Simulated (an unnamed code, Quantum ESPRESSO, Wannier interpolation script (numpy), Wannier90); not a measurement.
# Spin Hall response of HfS, part 2 of 2

Aim: the intrinsic spin Hall conductivity of HfS and its change with filling.

Quantum ESPRESSO and Wannier90; PBE, plane waves, spinors with spin–orbit coupling; Wannier interpolation.

So far. Step 2 (The state with spin–orbit coupling): The run, held to time reversal, converged; its Fermi energy lies at 15.31 eV on this program's zero.

## 7. Check of the interpolation

Level of this step: PBE plane-wave DFT on spinors with spin-orbit coupling, PseudoDojo norm-conserving fully relativistic potentials; Wannier interpolation (Wannier90).

Before any sum the model is held against the path.

File w.win:

```
(the same file with)
geninterp = true
```

Launch:

```bash
$ OMP_NUM_THREADS=1 postw90.x w > geninterp.out
```

The program printed:

```text
[excerpt: banners, tables of k-points and intermediate centres left out]
                                    SYSTEM
                                    ------
                              Lattice Vectors (Ang)
                    a_1     3.385196   0.000000   0.000000
                    a_2    -1.692598   2.931666   0.000000
                    a_3     0.000000   0.000000   3.429236
                   Unit Cell Volume:      34.03264  (Ang^3)
                        Reciprocal-Space Vectors (Ang^-1)
                    b_1     1.856077   1.071607  -0.000000
                    b_2     0.000000   2.143213   0.000000
                    b_3     0.000000  -0.000000   1.832241
 *----------------------------------------------------------------------------*
 |   Site       Fractional Coordinate          Cartesian Coordinate (Ang)     |
 +----------------------------------------------------------------------------+
 | hf   1   0.00000   0.00000   0.00000   |    0.00000   0.00000   0.00000    |
 | s    1   0.66667   0.33333   0.50000   |    1.69260   0.97722   1.71462    |
 *----------------------------------------------------------------------------*
 *-------------------------------- POSTW90 -----------------------------------*
 |  Number of Wannier Functions               :                20             |
 |  Number of electrons per state             :                 1             |
 |  Scissor shift applied to conduction bands :             0.000             |
 |  Number of valence bands                   :       not defined             |
 |  Fermi energy (eV)                         :             0.000             |
 |  Output verbosity (1=low, 5=high)          :                 1             |
 |  Timing Level (1=low, 5=high)              :                 1             |
[... cut ...]
 *----------------------------------------------------------------------------*
 *----------------------------------------------------------------------------*
 *------------------------Generic Band Interpolation--------------------------*
 |  Compute Properties at given k-points      :                 T             |
 |  Calculate band gradients                  :                 F             |
 |  Write data into a single file             :                 T             |
 *----------------------------------------------------------------------------*
 *---------------------------------- K-MESH ----------------------------------*
 +----------------------------------------------------------------------------+
 |                    Distance to Nearest-Neighbour Shells                    |
 |                    ------------------------------------                    |
 |          Shell             Distance (Ang^-1)          Multiplicity         |
 |          -----             -----------------          ------------         |
 +----------------------------------------------------------------------------+
 | The b-vectors are chosen automatically                                     |
 | The following shells are used:                       1,  2                 |
 +----------------------------------------------------------------------------+
 |                        Shell   # Nearest-Neighbours                        |
 |                        -----   --------------------                        |
 |                          1               6                                 |
 |                          2               2                                 |
 +----------------------------------------------------------------------------+
 | Completeness relation is fully satisfied [Eq. (B1), PRB 56, 12847 (1997)]  |
 +----------------------------------------------------------------------------+
 |                  b_k Vectors (Ang^-1) and Weights (Ang^2)                  |
 |                  ----------------------------------------                  |
 |            No.         b_k(x)      b_k(y)      b_k(z)        w_b           |
 |            ---        --------------------------------     --------        |
 +----------------------------------------------------------------------------+
 |                           b_k Directions (Ang^-1)                          |
 |                           -----------------------                          |
 |            No.           x           y           z                         |
 |            ---        --------------------------------                     |
 +----------------------------------------------------------------------------+
 Reading restart information from file w.chk :
 written on   at 21:25:55 ... done
 *---------------------------------------------------------------------------*
 |                      Generic Band Interpolation routines                  |
 *---------------------------------------------------------------------------*
 |                                All done.                                  |
 *---------------------------------------------------------------------------*
 *===========================================================================*
 |                             TIMING INFORMATION                            |
 *===========================================================================*
 |    Tag                                                Ncalls              |
 |---------------------------------------------------------------------------|
 |kmesh: get                                        :         1              |
 |geninterp_main                                    :         1              |
 *---------------------------------------------------------------------------*
 All done: postw90 exiting
```

Wannier model against the run's bands. The electronic bands at the labelled points (eV, zero at the Fermi level; # counts the bands kept):

| point | #5 | #6 | #7 | #8 | #9 | #10 | #11 | #12 |
| --- | --- | --- | --- | --- | --- | --- | --- | --- |
| Γ | -3.96 | -3.96 | -3.27 | -3.27 | 1.41 | 1.41 | 2.34 | 2.34 |
| halfway | -4.05 | -4.02 | -2.62 | -2.39 | 0.82 | 1.23 | 1.86 | 1.87 |
| M | -3.97 | -3.97 | -2.62 | -2.60 | 1.40 | 1.40 | 2.44 | 2.60 |
| halfway | -5.24 | -5.20 | -1.41 | -1.28 | 0.34 | 0.47 | 1.63 | 2.05 |
| K | -5.21 | -5.17 | -0.18 | -0.01 | 0.45 | 1.26 | 1.44 | 1.46 |
| halfway | -4.60 | -4.43 | -2.37 | -1.78 | 0.73 | 0.79 | 1.28 | 1.44 |
| Γ | -3.96 | -3.96 | -3.27 | -3.27 | 1.41 | 1.41 | 2.34 | 2.34 |
| halfway | -3.97 | -3.90 | -0.49 | -0.49 | 0.05 | 0.34 | 0.34 | 0.38 |
| A | -3.72 | -3.72 | -0.31 | -0.31 | 0.02 | 0.02 | 1.74 | 1.74 |
| halfway | -4.69 | -4.69 | -2.09 | -2.06 | 1.27 | 1.28 | 1.89 | 1.90 |
| L | -5.34 | -5.34 | 0.20 | 0.32 | 2.45 | 2.46 | 3.89 | 3.89 |

The same for DFT:

| point | #5 | #6 | #7 | #8 | #9 | #10 | #11 | #12 |
| --- | --- | --- | --- | --- | --- | --- | --- | --- |
| Γ | -3.96 | -3.96 | -3.27 | -3.27 | 1.41 | 1.41 | 2.34 | 2.34 |
| M | -3.93 | -3.93 | -2.69 | -2.69 | 1.40 | 1.40 | 3.11 | 3.11 |
| K | -5.23 | -5.19 | -0.22 | -0.06 | 0.26 | 0.51 | 1.14 | 1.28 |
| Γ | -3.96 | -3.96 | -3.27 | -3.27 | 1.41 | 1.41 | 2.34 | 2.34 |
| A | -3.72 | -3.72 | -0.31 | -0.31 | 0.02 | 0.02 | 1.74 | 1.74 |
| L | -5.34 | -5.34 | -1.30 | -1.30 | 2.48 | 2.48 | 3.76 | 3.76 |

Numbers from this step:

| Item | Value |
| --- | --- |
| miss along the path near the Fermi energy, r.m.s. | 0.2437 eV |
| miss along the path near the Fermi energy, largest | 1.626 eV |

## 8. Sums over the zone

Now the model is summed over the zone. Several meshes show the convergence; the finer ones use the symmetry of the state to skip equivalent points.

A script takes Wannier90's subspace and gauge as they are, with no iterations of its own, and reads the exact spin matrices. Pairs of states closer than 0.02 eV are damped in the spin and orbital sums (the key broadening serves the optics alone). Meshes are rounded to multiples of the Wannier mesh, and the results are averaged over the point group, which imposes its zeros and equalities. 

File berry.in:

```
seed = w
model = wannier90
reduce_mesh = true
fermi_energy = 15.33420
temperature = 100
threads = 2
meshes = 35 35 28  75 75 60  110 110 88
outer_window = -1.36 28.85
frozen_window = -1.36 18.12
broadening = 0.05
plane = -0.0 -0.5 -0.5  0 1 0  0 0 1
plane_points = 61
```

Launch:

```bash
$ python berry.py berry.in
```

The program printed:

```text
Wannier interpolation of Berry-phase quantities

 bands 32, functions 20, k-points 100 (5 5 4), neighbours 8
 states in the outer window: 28 to 30; frozen: 10 to 18
 subspace: Omega_I = 29.0822 A^2 [...]; least singular value of the projections 4.68e-04; [...]; share on the trial orbitals 0.9098
 total spread 68.5563 A^2
   n      centre (A)                     spread (A^2)
   1   -0.0838    0.0484    0.0000    17.5548
   2   -0.0839    0.0484    0.0000    17.5549
   3   -0.0002    0.0001    0.0000     2.0001
   4   -0.0002    0.0001    0.0000     2.0001
   5   -0.0001   -0.0924    0.0000     2.1267
   6   -0.0001   -0.0924    0.0000     2.1267
[...]
sums are averaged over 24 operations of the point group (12 with time reversal)
 model ready after 0 s

 anomalous Hall conductivity at the Fermi level (S/cm)
   mesh            T = 0: yz          zx          xy    |  T: yz          zx          xy       seconds   points summed
   35   35   28          0.0         0.0         0.0  |         0.0         0.0         0.0      13.1     34300
   75   75   60          0.0         0.0         0.0  |         0.0         0.0         0.0       8.3     21600
  110  110   88          0.0         0.0         0.0  |         0.0         0.0         0.0      23.7     62400
 mesh 35 35 28: spin Hall z:xy x:yz y:zx     330.1      91.4    -118.3; orbital    1480.5     951.4    1004.2; Nernst   0.000   0.000   0.000
 mesh 75 75 60: spin Hall z:xy x:yz y:zx     238.1    -205.6    -139.7; orbital    1495.8     931.8    1013.7; Nernst   0.000   0.000   0.000
 mesh 110 110 88: spin Hall z:xy x:yz y:zx     297.9    -236.9    -137.9; orbital    1492.8     940.0    1005.4; Nernst   0.000   0.000   0.000
 largest part removed by the averaging on the shifted mesh 35 35 28 (noise of model and mesh): ahc 10, shc 311, ohc 26

 at the Fermi level, T = 100 K: states below 9.915, density of states 0.327 /eV a cell
[...]
plasma energies xx yy zz (eV):    5.821    5.821    1.697
[...]
spin Hall conductivity ((hbar/e) S/cm); rows current, columns field
   x         0.0        0.0        0.0
             0.0        0.0     -236.9
             0.0      137.9        0.0
   y         0.0        0.0      236.9
             0.0        0.0        0.0
          -137.9        0.0        0.0
   z         0.0      297.9        0.0
          -297.9        0.0        0.0
             0.0        0.0        0.0
 orbital (atom-centred) Hall conductivity ((hbar/e) S/cm); rows current, columns field
   x         0.0        0.0        0.0
             0.0        0.0      940.0
             0.0    -1005.4        0.0
   y         0.0        0.0     -940.0
             0.0        0.0        0.0
          1005.4        0.0        0.0
   z         0.0     1492.8        0.0
         -1492.8        0.0        0.0
             0.0        0.0        0.0
[...]
curvature map on 61 x 61 points: largest |Omega| x y z (A^2)      179.6      241.9       51.9

 done after 47 s
```

Wall time 48 s (2 threads); peak memory 0.19 GiB; 92 s of CPU time.

The model misses the run's bands near the Fermi energy by more than 50 meV r.m.s. or 400 meV, so its sums are not taken as properties.

Read from the output:

```yaml
least_singular_value_of_the_projections: 4.68e-4
miss_along_the_path_near_the_fermi_energy_r_m_s: 0.2437 eV
miss_along_the_path_near_the_fermi_energy_largest: 1.626 eV
```

## 9. Spin Hall conductivity by postw90

postw90 gives one component by its own formula, as a check of size and sign.

File w.win:

```
(the same file with)
berry = true
berry_task = shc
shc_method = qiao
berry_kmesh = 25 25 20
shc_alpha = 2
shc_beta = 3
shc_gamma = 1
kubo_adpt_smr = false
kubo_smr_fixed_en_width = 0.05
fermi_energy_min = 14.3342
fermi_energy_max = 16.3342
fermi_energy_step = 0.1
```

Launch:

```bash
$ OMP_NUM_THREADS=1 mpirun -n 2 postw90.x w > shc.out
```

The program printed:

```text
[excerpt: banners, tables of k-points and intermediate centres left out]
                                    SYSTEM
                                    ------
                              Lattice Vectors (Ang)
                    a_1     3.385196   0.000000   0.000000
                    a_2    -1.692598   2.931666   0.000000
                    a_3     0.000000   0.000000   3.429236
                   Unit Cell Volume:      34.03264  (Ang^3)
                        Reciprocal-Space Vectors (Ang^-1)
                    b_1     1.856077   1.071607  -0.000000
                    b_2     0.000000   2.143213   0.000000
                    b_3     0.000000  -0.000000   1.832241
 *----------------------------------------------------------------------------*
 |   Site       Fractional Coordinate          Cartesian Coordinate (Ang)     |
 +----------------------------------------------------------------------------+
 | hf   1   0.00000   0.00000   0.00000   |    0.00000   0.00000   0.00000    |
 | s    1   0.66667   0.33333   0.50000   |    1.69260   0.97722   1.71462    |
 *----------------------------------------------------------------------------*
 *-------------------------------- POSTW90 -----------------------------------*
 |  Number of Wannier Functions               :                20             |
 |  Number of electrons per state             :                 1             |
 |  Scissor shift applied to conduction bands :             0.000             |
 |  Number of valence bands                   :       not defined             |
 |  Fermi energy     :      21 steps from   14.334 to   16.334 eV             |
 |  Output verbosity (1=low, 5=high)          :                 1             |
 |  Timing Level (1=low, 5=high)              :                 1             |
[... cut ...]
 +----------------------------------------------------------------------------+
 | Completeness relation is fully satisfied [Eq. (B1), PRB 56, 12847 (1997)]  |
 +----------------------------------------------------------------------------+
 |                  b_k Vectors (Ang^-1) and Weights (Ang^2)                  |
 |                  ----------------------------------------                  |
 |            No.         b_k(x)      b_k(y)      b_k(z)        w_b           |
 |            ---        --------------------------------     --------        |
 +----------------------------------------------------------------------------+
 |                           b_k Directions (Ang^-1)                          |
 |                           -----------------------                          |
 |            No.           x           y           z                         |
 |            ---        --------------------------------                     |
 +----------------------------------------------------------------------------+
 Reading restart information from file w.chk :
 written on   at 21:25:55 ... done
 Reading overlaps from w.mmn in get_AA_R
 Reading spin matrices from w.spn in get_SS_R : Created
 Reading spin matrices from w.spn in get_SHC_R : Created
 Reading overlaps from w.mmn in get_SHC_R
 Properties calculated in module  b e r r y
   * Spin Hall Conductivity
     Qiao's SHC (Phys.Rev.B 98.214402)
     Fermi energy scan
 Calculation started
 Interpolation grid: 25 25 20
 Using fixed smearing
       fixed smearing width    0.050 eV
 Output data files related to Spin Hall conductivity:
   * w-shc-fermiscan.dat
 *===========================================================================*
 |                             TIMING INFORMATION                            |
 *===========================================================================*
 |    Tag                                                Ncalls              |
 |---------------------------------------------------------------------------|
 |kmesh: get                                        :         1              |
 *---------------------------------------------------------------------------*
 All done: postw90 exiting
```

T = 0 K, mesh [25, 25, 20]. The spin Hall conductivity, x:yz by shift of the Fermi energy, zero at the Fermi energy typed for the model:

| shift of the Fermi energy (eV) | spin Hall conductivity, x:yz ((hbar/e) S/cm) |
| --- | --- |
| -1.000 | 384 |
| -0.900 | -20.1 |
| -0.800 | -16.6 |
| -0.700 | -104 |
| -0.600 | -197 |
| -0.500 | 30.5 |
| -0.400 | 29.2 |
| -0.300 | -32.8 |
| -0.200 | -49.1 |
| -0.100 | 191 |
| 0.000 | 482 |
| 0.100 | -145 |
| 0.200 | -299 |
| 0.300 | -186 |
| 0.400 | -162 |
| 0.500 | -63 |
| 0.600 | -235 |
| 0.700 | -236 |
| 0.800 | -197 |
| 0.900 | -543 |
| 1.000 | -290 |

The scan is centred on the Fermi energy typed for the model. At zero temperature and on this coarse mesh it is a rough check.

## 10. Outcome

```
Hall conductivities : none obtained
```

In words: No Hall value is taken from this chain: the model missed its limits, as told above.

[Logs and program files are shortened in this print: banners, set-up blocks, solver, clock and traceback lines can be left out without a mark of their own.]

[Logs are printed without paths, hosts, clocks, repeated set-up lines and the standing remarks that a program may print on its own settings, such as how far it seeks lower states.]

[Hosts, paths, dates, database ids (printed as entryN), source tags and the programs' standing remarks are cut or masked in the printed files.]

[Where a cell is said to come from a database of computed structures, the database is the Materials Project.]

[Lattice constants of own cells that a recipe calls measured were typed without a cited source.]

[This study's Quantum ESPRESSO runs used version 7.5.]
